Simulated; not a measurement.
## NbC (Niobocarbide, Fm-3m): free strain along [010] against strain, fitted and tested on a withheld row

System: NbC (Niobocarbide, Fm-3m), 1 C and 1 Nb in the cell. From the study “NbC (Niobocarbide, Fm-3m): modes against uniaxial strain along [001]”.

Method: DFT PBEsol, scalar-relativistic, plane waves, PAW; PAW set soft_1. Settings shared by all rows: cutoff 420 eV, 16×16×16 k-mesh. The runs are without spin polarisation, although the cell has an odd electron count. The PAW files were made for PBE; the program adapts parts of them to the functional of the run, but their partial waves stay those of PBE, an approximation that was not tested in this session. Only the zone centre was solved, so an instability at another wavevector cannot show here.

Stress is positive in compression; energies are extrapolated to zero smearing, and E0 is that at rest; the edges not held and the atoms are relaxed in each cell; all runs use 16×16×16 k points and Methfessel-Paxton smearing of 0.2 eV.

Computed values, one withheld:

| strain (%) | free strain along [010] (%) |
| --- | --- |
| -4 | 0.638 |
| -3 | 0.462 |
| -2 | 0.301 |
| -1 | 0.148 |
| 0 | 0.000 |
| 1 | -0.138 |
| 2 | ? |
| 3 | -0.403 |
| 4 | -0.539 |

**Question.** Choose a law, fit it, and give the withheld free strain along [010] (strain = 2 %).

**Law.** A free edge answers a strain in proportion at first, so a cubic holds the ratio and its change. In symbols, y = c0 + c1 x + c2 x² + c3 x³, both in %, with free strain along [010] in %.

**Fit.** Least squares on 8 rows gives c0 = 0.0017942, c1 = -0.14163, c2 = 0.0030127 and c3 = -3.3571e-4.

| strain (%) | computed | fit | computed − fit |
| --- | --- | --- | --- |
| -4 | 0.638 | 0.6380 | 0.0000 |
| -3 | 0.462 | 0.4629 | -0.0009 |
| -2 | 0.301 | 0.2998 | 0.0012 |
| -1 | 0.148 | 0.1468 | 0.0012 |
| 0 | 0.000 | 0.0018 | -0.0018 |
| 1 | -0.138 | -0.1372 | -0.0008 |
| 3 | -0.403 | -0.4050 | 0.0020 |
| 4 | -0.539 | -0.5380 | -0.0010 |

At zero strain the ratio is −c1 = 0.142, the Poisson ratio for this pair of directions.

**Prediction.** At strain = 2 % the law predicts -0.2721 %. The computed value is -0.271 %, 0.0011 above the prediction (0.4 % of it). The row lies between fitted rows, so this is an interpolation. The miss is about equal to the rms residual of the fit, 0.0013.

Wall times in the study that this comes from, which may hold more runs than are used here (PBEsol, NbC, 2 atoms, k-mesh 16×16×16, cutoff 420 eV), all on 4 threads of Arm Neoverse N1, shared host:

| run | runs | wall time |
| --- | --- | --- |
| cell relaxation | 10 | 4.4 to 12 s each |
| DFPT phonons | 9 | 15 to 36 s each |

[Hosts, paths, dates, database ids (printed as entryN), source tags and the programs' standing remarks are cut or masked in the printed files.]
